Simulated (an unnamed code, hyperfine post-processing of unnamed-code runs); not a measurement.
## EPR parameters of N on an O site in La2O3

What spin and hyperfine couplings does N on an O site in La2O3 have?

Method: DFT, PBE, plane-wave PAW, PAW set soft_2, collinear spin, scalar-relativistic, in the unnamed code.

In doubt: warnings of the run leave room for a lower electronic state (step 2), so energies may not be the lowest and differences between runs may mislead.

## 1. Set-up

The cell holds 20 atoms: 8 La, 11 O and 1 N. Cell: a = 7.267 Å, b = 7.267 Å, c = 7.862 Å, α = 74.3°, β = 74.3°, γ = 114.5°. It derives from La2O3. Nearest the centre at fractional (0.000, 0.000, 0.500): N11 at 0.06 Å, La7 at 2.72 Å, La3 at 2.72 Å, La2 at 2.72 Å, La6 at 2.72 Å, La5 at 2.72 Å, La1 at 2.72 Å, O17 at 3.14 Å.

## 2. Relaxing the centre

The centre doesn't fit the host's site exactly, and g and the couplings hang on its bond lengths, so the atoms are relaxed first in the fixed host cell.

Input file input.yaml:

```yaml
crystal:
  lattice:
    - [-1.96538894, -3.4041535, -6.11195352]
    - [-1.96538894, -3.4041535, 6.11195352]
    - [-7.86155576, 0.0, 0.0]
  atoms:
    - { symbol: La, position: [0.043548827, 0.289784507, 0.666666667] }
    - { symbol: La, position: [0.043548827, 0.289784507, 0.166666667] }
    - { symbol: La, position: [0.543548827, 0.789784507, 0.666666667] }
    - { symbol: La, position: [0.543548827, 0.789784507, 0.166666667] }
    - { symbol: La, position: [0.956451173, 0.710215493, 0.333333333] }
    - { symbol: La, position: [0.956451173, 0.710215493, 0.833333333] }
    - { symbol: La, position: [0.456451173, 0.210215493, 0.333333333] }
    - { symbol: La, position: [0.456451173, 0.210215493, 0.833333333] }
    - { symbol: O, position: [0.5, 0.5, 0.5] }
    - { symbol: O, position: [0.5, 0.5, 0.0] }
    - { symbol: "N", position: [-0.00604252, -0.00277024, 0.49584313], spin: 1.0 }
    - { symbol: O, position: [0.0, 0.0, 0.0] }
    - { symbol: O, position: [0.843721342, 0.489611992, 0.666666667] }
    - { symbol: O, position: [0.843721342, 0.489611992, 0.166666667] }
    - { symbol: O, position: [0.343721342, 0.989611992, 0.666666667] }
    - { symbol: O, position: [0.343721342, 0.989611992, 0.166666667] }
    - { symbol: O, position: [0.156278658, 0.510388008, 0.333333333] }
    - { symbol: O, position: [0.156278658, 0.510388008, 0.833333333] }
    - { symbol: O, position: [0.656278658, 0.010388008, 0.333333333] }
    - { symbol: O, position: [0.656278658, 0.010388008, 0.833333333] }
magnetization:
  spin_polarized: true
  initial_magnetization: 1
  spin_locking: { lock_magnetization: hard }
kpoints:
  mp_grid: { grid: [2, 2, 2] }
scf:
  lower_state_search: "off"
  occupations: { method: fermi_dirac, width: 0.01 }
hamiltonian:
  xc: pbe
output:
  efg:
    contact_densities: true
    quadrupole_moments_barn: { La: 0.206, O: -0.02558, "N": 0.02044 }
  forces: true
relax:
  f_tol: 0.03
  max_steps: 40
```

The run is started by

```console
$ dft run input.yaml --threads 2 --pin off --max-ram 5120MiB --backend cpu --events-out ev --progress --plain --runs-dir out
```

Numbers of over 12 decimals in the logs are rounded to 6 here.

Output:

```text
La: output.efg is read without spin–orbit coupling, which moves field gradients at and beside such atoms by some per cent and up to a factor of two; PAW files take it under magnetization.noncollinear and magnetization.spin_orbit
Engine: dft, aarch64-unknown-linux-gnu
Pseudopotentials: kind: paw
Pseudopotential: La, paw, valence charge 11, recommended cutoff 420 eV (normal), La.paw
Pseudopotential: O, paw, valence charge 6, recommended cutoff 420 eV (normal), O.paw
Pseudopotential: N, paw, valence charge 5, recommended cutoff 420 eV (normal), N.paw
Functional definition: PBE
  parameter kappa = 0.804
  parameter beta = 0.066725
  exchange = pbe_x(kappa = kappa, mu = beta*pi^2/3)
  correlation = pbe_c(beta = beta)
Crystal: 20 atoms, lattice volume = 327.135 Å³
Basis set: ecut = 420 eV, 6427 PW (Γ), exchange–correlation on 100×100×108 points (8 copies of the dense FFT grid, shifted against one another)
Bands: 100, of which v1, the nominal top of the filled ones, is band 80 counted from 1 (79 counted from 0)
Symmetry: 1 space group operations
Space group: P1 (ITA 1), of the structure as read, at distance tolerance 6.9e-5 Å
Magnetic group: BNS 1.1 (UNI 1), of the structure as read, at distance tolerance 6.9e-5 Å
k-points: 8
Non-local potential: La, projectors of the file, l = 0: 3, l = 1: 2, l = 2: 2, l = 3: 3
Non-local potential: O, projectors of the file, l = 0: 2, l = 1: 2, l = 2: 1
Non-local potential: N, projectors of the file, l = 0: 2, l = 1: 2, l = 2: 1
PAW form: soft (Blöchl's): semilocal exchange-correlation on the pseudo side does not see the compensation charge
[...]
electrostatic potential = -9878.131422 V   contact ρ = 2247074.092047 e/Å³   contact ρ_s (e/Å³): all electrons +0.084533, valence +0.095545
[...]
atom  11  N  V_zz =   +11.778903   η = 0.0007   by run symmetry: allowed   C_q = +5.8216 MHz
            electrostatic potential = -520.368245 V   contact ρ = 1418.253082 e/Å³   contact ρ_s (e/Å³): all electrons +0.217126, valence +0.916019
[...]
--- Band table (eV; the first three rows and the last of 16) ---
[...]
--- Relaxed structure (4 steps of the walk, 3 accepted, 0 SCFs on fresh bases) ---
  F+E_penalty+E_count = -56661.93353539 eV   max|allowed force component| = 2.856e-2 eV/Å
  atoms:
    - { symbol: La, position: [0.044364, 0.291201, 0.667859] }
    - { symbol: La, position: [0.046442, 0.289500, 0.163485] }
    - { symbol: La, position: [0.540235, 0.787095, 0.667868] }
    - { symbol: La, position: [0.542084, 0.790016, 0.167358] }
    - { symbol: La, position: [0.955069, 0.708506, 0.331757] }
    - { symbol: La, position: [0.952884, 0.710148, 0.836143] }
    - { symbol: La, position: [0.459118, 0.212642, 0.331672] }
    - { symbol: La, position: [0.457359, 0.209734, 0.832195] }
    - { symbol: O, position: [0.499786, 0.499958, 0.499829] }
    - { symbol: O, position: [0.499724, 0.499829, -0.000247228] }
    - { symbol: N, position: [-0.000424576, -0.000228872, 0.499738] }
    - { symbol: O, position: [-0.000299717, -0.000132132, -0.000197218] }
    - { symbol: O, position: [0.844798, 0.491626, 0.666404] }
    - { symbol: O, position: [0.843717, 0.490720, 0.164849] }
    - { symbol: O, position: [0.341051, 0.988267, 0.666322] }
    - { symbol: O, position: [0.343888, 0.988738, 0.166885] }
    - { symbol: O, position: [0.154757, 0.508035, 0.333176] }
    - { symbol: O, position: [0.155672, 0.509021, 0.834829] }
    - { symbol: O, position: [0.658181, 0.011530, 0.333244] }
    - { symbol: O, position: [0.655554, 0.011025, 0.832674] }
[key lines of the parts left out:]
SCF converged after 11 iterations
Magnetization: 1.0000 μB (80.0000 up, 79.0000 down)
Free energy (F): -56661.933535 eV
Fermi energy:    10.653731 (↑ 11.893240, ↓ 10.653731) eV
```

Elapsed: 4.8 min, on 2 threads of Arm Neoverse V1, shared host; peak memory 1.7 GiB.

Relaxation path:

```tsv
step	energy less that of the first step (eV)	largest force component (eV/Å)
1	0.0000	0.3641
2	0.1243	1.0027
3	-0.0265	0.0771
4	-0.0292	0.0286
```

Relaxation step 2 was tried and not accepted.

The atoms that moved most (Å):

```tsv
atom	dx	dy	dz	length
N11	-0.047	-0.028	-0.019	0.057
La2	0.020	-0.009	-0.019	0.029
La6	-0.015	0.012	0.021	0.029
La5	0.018	0.011	-0.002	0.021
La3	0.002	0.020	0.004	0.021
O15	0.011	0.014	0.008	0.019
La7	0.003	-0.017	-0.001	0.018
O17	0.009	0.013	-0.005	0.017
```

The relaxation ends 1.5 meV an atom lower, with a largest force component of 0.029 eV/Å.

## 3. The spin density

One collinear run gives the spin density, also at the nuclei.

Input file input.yaml:

```yaml
crystal:
  lattice:
    - [-1.96538894, -3.4041535, -6.11195352]
    - [-1.96538894, -3.4041535, 6.11195352]
    - [-7.86155576, 0.0, 0.0]
  atoms:
    - { symbol: La, position: [0.0443637724, 0.2912006382, 0.667858632] }
    - { symbol: La, position: [0.0464418979, 0.2895001721, 0.1634852016] }
    - { symbol: La, position: [0.5402346005, 0.7870953668, 0.6678677685] }
    - { symbol: La, position: [0.5420837372, 0.7900157352, 0.1673578558] }
    - { symbol: La, position: [0.9550691799, 0.7085056414, 0.331757146] }
    - { symbol: La, position: [0.9528836521, 0.7101477619, 0.8361430727] }
    - { symbol: La, position: [0.4591180959, 0.2126422052, 0.3316723243] }
    - { symbol: La, position: [0.4573592772, 0.2097344634, 0.8321951996] }
    - { symbol: O, position: [0.4997864364, 0.4999581497, 0.499828578] }
    - { symbol: O, position: [0.4997239007, 0.4998290218, -0.0002472284] }
    - { symbol: "N", position: [-0.0004245761, -0.0002288717, 0.4997382545], spin: 0.76 }
    - { symbol: O, position: [-0.0002997167, -0.0001321316, -0.0001972179] }
    - { symbol: O, position: [0.8447983762, 0.4916262582, 0.6664037295] }
    - { symbol: O, position: [0.843716607, 0.490719619, 0.1648494791] }
    - { symbol: O, position: [0.3410508254, 0.9882667171, 0.6663224712] }
    - { symbol: O, position: [0.3438875096, 0.9887384862, 0.1668845884] }
    - { symbol: O, position: [0.1547570628, 0.5080348401, 0.3331761644] }
    - { symbol: O, position: [0.155671528, 0.5090207323, 0.8348288497] }
    - { symbol: O, position: [0.6581812221, 0.0115302467, 0.3332443173] }
    - { symbol: O, position: [0.6555540915, 0.0110247079, 0.8326739438] }
magnetization:
  spin_polarized: true
  initial_magnetization: 1
  spin_locking: { lock_magnetization: hard }
kpoints:
  mp_grid: { grid: [2, 2, 2] }
scf:
  lower_state_search: "off"
  occupations: { method: fermi_dirac, width: 0.01 }
hamiltonian:
  xc: pbe
output:
  efg:
    contact_densities: true
    quadrupole_moments_barn: { La: 0.206, O: -0.02558, "N": 0.02044 }
  forces: true
# [... lines on directions and stored grids left out ...]
```

Output:

```text
[...]
Crystal: 20 atoms, lattice volume = 327.135 Å³
Basis set: ecut = 420 eV, 6427 PW (Γ), exchange–correlation on 100×100×108 points (8 copies of the dense FFT grid, shifted against one another)
Bands: 100, of which v1, the nominal top of the filled ones, is band 80 counted from 1 (79 counted from 0)
[... 1 set-up line left out ...]
[...]
k-points: 8
[...]
Starting moments: Σ|m| = 1 μB on 20 of 20 sites
[...]
SCF iter   1: F=—  HF=-56664.588897 eV  |F-HF|=—  |Δ(HF+E_count)|=         —  Δρ=4.29e-2 (↑3.07e-2 ↓4.29e-2)  dr2=2.35e1  dr2_m=2.46e-1  M=1.000 μB ∫|m|=1.133 μB  β_m=0.30  ethr=3.10e-3  ⟨swp⟩=5.0  Hψ=6687  notcnv=0
[...]
spin=Collinear: Kerker preconditioning applied to the charge; magnetization (m = ρ↑ − ρ↓) channel mixes plain (no charge-response kernel on spin).
SCF iter   2: F=—  HF=-56662.339905 eV  |F-HF|=—  |Δ(HF+E_count)|=    2.25e0  Δρ=1.63e-2 (↑1.52e-2 ↓1.63e-2)  dr2=4.46e0  dr2_m=3.47e-2  M=1.000 μB ∫|m|=1.058 μB  β_m=0.34  ethr=3.10e-3  ⟨swp⟩=4.9  Hψ=3247  notcnv=0  defer=198
[...]
SCF iter  19: F=-56661.933535 eV  HF=-56661.933535 eV  |F-HF|=1.07e-9  |Δ(HF+E_count)|=   1.06e-8  Δρ=1.20e-6 (↑4.74e-7 ↓1.20e-6)  dr2=4.03e-9  dr2_m=1.21e-9  M=1.000 μB ∫|m|=1.091 μB  ethr=4.03e-12  ⟨swp⟩=5.0  Hψ=9266  notcnv=0
SCF 1 converged in 19 iterations: F = -56661.933535 eV  dr2 = 4.03e-9
[...]
SCF converged after 19 iterations
[...]
Magnetization: 1.0000 μB (80.0000 up, 79.0000 down)
Absolute magnetization: 1.0936 μB (∫|ρ↑−ρ↓|, with the PAW one-centre terms)
[...]
Per-site moments (μB) at R_I (Å): [(0.00435451, 0.969048), (0.00898923, 0.963982), (0.00474505, 0.968452), (0.000417955, 0.976670), (0.00439754, 0.968838), (0.00895723, 0.964095), (0.00472279, 0.968524), (0.000417359, 0.976832), (0.00143213, 1.120425), (0.000635317, 1.114854), (0.756392, 1.125475), (0.000630753, 1.115228), (0.00860883, 0.975944), (0.025093, 0.964095), (0.00907085, 0.975937), (0.00612959, 0.978197), (0.00859317, 0.975982), (0.025105, 0.963982), (0.00907977, 0.976034), (0.00613394, 0.978257)]
Free energy (F): -56661.933535 eV
[...]
Internal energy: -56661.933535 eV  (E = F + TS)
E sigma→0 (E₀):  -56661.933535 eV
Entropy (-TS):   -0.000000 eV (-0.000 meV/atom)
Fermi energy:    10.653750 (↑ 11.893252, ↓ 10.653750) eV
[...]
--- Forces (eV/Å), atoms counted from 1 ---
  atom   1  La    -0.00536461    -0.00815730     0.00142072
  atom   2  La    -0.00242465     0.00119573    -0.00429058
  atom   3  La     0.00439549     0.00733357     0.00243387
  atom   4  La     0.00131112    -0.00202429    -0.00490075
  atom   5  La     0.00506875     0.00809924    -0.00225778
  atom   6  La     0.00179276    -0.00161782     0.00469667
  atom   7  La    -0.00460409    -0.00809998    -0.00178054
  atom   8  La    -0.00269458     0.00104257     0.00610529
  atom   9  O      0.00024474     0.00067185     0.00037812
  atom  10  O     -0.00020739    -0.00078126    -0.00002494
  atom  11  N     -0.00181924    -0.00101930    -0.00053663
  atom  12  O     -0.00034721     0.00043667     0.00102644
  atom  13  O      0.01990698     0.02417475    -0.00542378
  atom  14  O     -0.01261663     0.00748985    -0.00679312
  atom  15  O     -0.01072880    -0.02859821    -0.00823333
  atom  16  O      0.01617804    -0.00628790    -0.02196368
  atom  17  O     -0.01984910    -0.02345447     0.00712135
  atom  18  O      0.01613415    -0.00624697     0.00698646
  atom  19  O      0.01011079     0.02753686     0.00498462
  atom  20  O     -0.01448652     0.00830639     0.02105161
  max |Σ_I F_I| component: 2.25e-8 eV/Å
[...]
atom   1  La V_zz =    +9.354740   η = 0.1036   by run symmetry: allowed   C_q = +46.5965 MHz
[...]
atom   2  La V_zz =    +9.981185   η = 0.1849   by run symmetry: allowed   C_q = +49.7169 MHz
[...]
atom   4  La V_zz =   +10.678217   η = 0.0579   by run symmetry: allowed   C_q = +53.1888 MHz
[...]
atom   5  La V_zz =    +9.363664   η = 0.1062   by run symmetry: allowed   C_q = +46.6410 MHz
[...]
atom   6  La V_zz =    +9.989660   η = 0.1878   by run symmetry: allowed   C_q = +49.7591 MHz
[...]
atom  11  N  V_zz =   +11.778981   η = 0.0007   by run symmetry: allowed   C_q = +5.8216 MHz
[...]
--- Band table (eV; the first three rows and the last of 16) ---
[...]
```

The job ended after 52 s (2 threads; peak memory 1.1 GiB).

The cell carries 1.00 μB, as the input holds it. Largest moments in the spheres: N (atom 11) +0.76, O (atom 18) +0.03, O (atom 14) +0.03, O (atom 19) +0.01, O (atom 15) +0.01 μB.

Contact couplings follow from the printed spin densities as A_iso = (4μ₀/3h) μB g_N μN ρ_s(0)/2S.

## 4. Cost against result

The results hang on the functional, so other levels are run on the same atoms.

Times are on 2 threads of Arm Neoverse V1, shared host.

```tsv
run	mesh	time	moment (μB)	g₁	g₂	g₃	A_iso ¹⁴N, atom 11 (MHz)	A_iso ¹³⁹La, atom 2 (MHz)	A_iso ¹³⁹La, atom 1 (MHz)
PBE	2×2×2	52 s	1.00	-	-	-	10.4	7.9	-5.0
r2SCAN	2×2×2	1.7 min	1.00	-	-	-	25.6	17.2	0.3
PBEsol	2×2×2	4.7 min	1.00	-	-	-	9.4	6.6	-14.9
```

## 5. The spin Hamiltonian

The pieces are put together into a spin Hamiltonian.

S = 1/2; g wasn't computed and is set to the free-electron value. Hyperfine tensors: isotropic part from the all-electron contact density; dipolar part from the smooth density, without the atom's own one-centre part; atoms that lie as near to a second image of the centre are left out. Not all shells are listed.

```tsv
atoms	nucleus	from atom 11 (Å)	A_iso (MHz)	A₁	A₂	A₃
11	¹⁴N	0.00	10.4	-10.3	-10.2	51.7
2 6	¹³⁹La	2.73	7.9	7.4	7.4	9.0
1 5	¹³⁹La	2.74	-5.0	-5.5	-5.4	-4.0
3 7	¹³⁹La	2.74	-4.1	-4.6	-4.5	-3.1
13 15 17 19	¹⁷O	3.12	-0.6	-2.5	0.3	0.4
```

No spectrum is given, since the couplings at hand are too rough for one.

## 6. Results

| Quantity | Value |
| --- | --- |
| centre | N on an O site, neutral cell |
| spin | S = 1/2 |
| A on shell 1 | ¹⁴N at the centre: -10.3, -10.2, 51.7 MHz |
| A on shell 2 | 2 × ¹³⁹La, 2.73 Å from atom 11: 7.4, 7.4, 9.0 MHz |
| A on shell 3 | 2 × ¹³⁹La, 2.74 Å from atom 11: -5.5, -5.4, -4.0 MHz |
| A on shell 4 | 2 × ¹³⁹La, 2.74 Å from atom 11: -4.6, -4.5, -3.1 MHz |

**Reading.** N on an O site in La2O3 has S = 1/2, and its largest isotropic coupling, 10 MHz, is to ¹⁴N, among the atoms that belong to one image of the centre. 76 % of the moment lies in the sphere of N (atom 11), which has 6 La at 2.73 to 2.74 Å round it. Contact couplings are scalar-relativistic, without spin-orbit terms, which matters on the heavy nuclei. The dipolar parts come from the smooth density alone and miss each atom's own share, so the anisotropy of the couplings is not to be trusted. One centre in a small periodic cell, at rest at 0 K; outer atoms feel several images of the centre at once, so their couplings are too large for a dilute crystal. 

[Logs are printed without paths, hosts, clocks, repeated set-up lines and the standing remarks that a program may print on its own settings, such as how far it seeks lower states.]

[Hosts, paths, dates, database ids (printed as entryN), source tags and the programs' standing remarks are cut or masked in the printed files.]
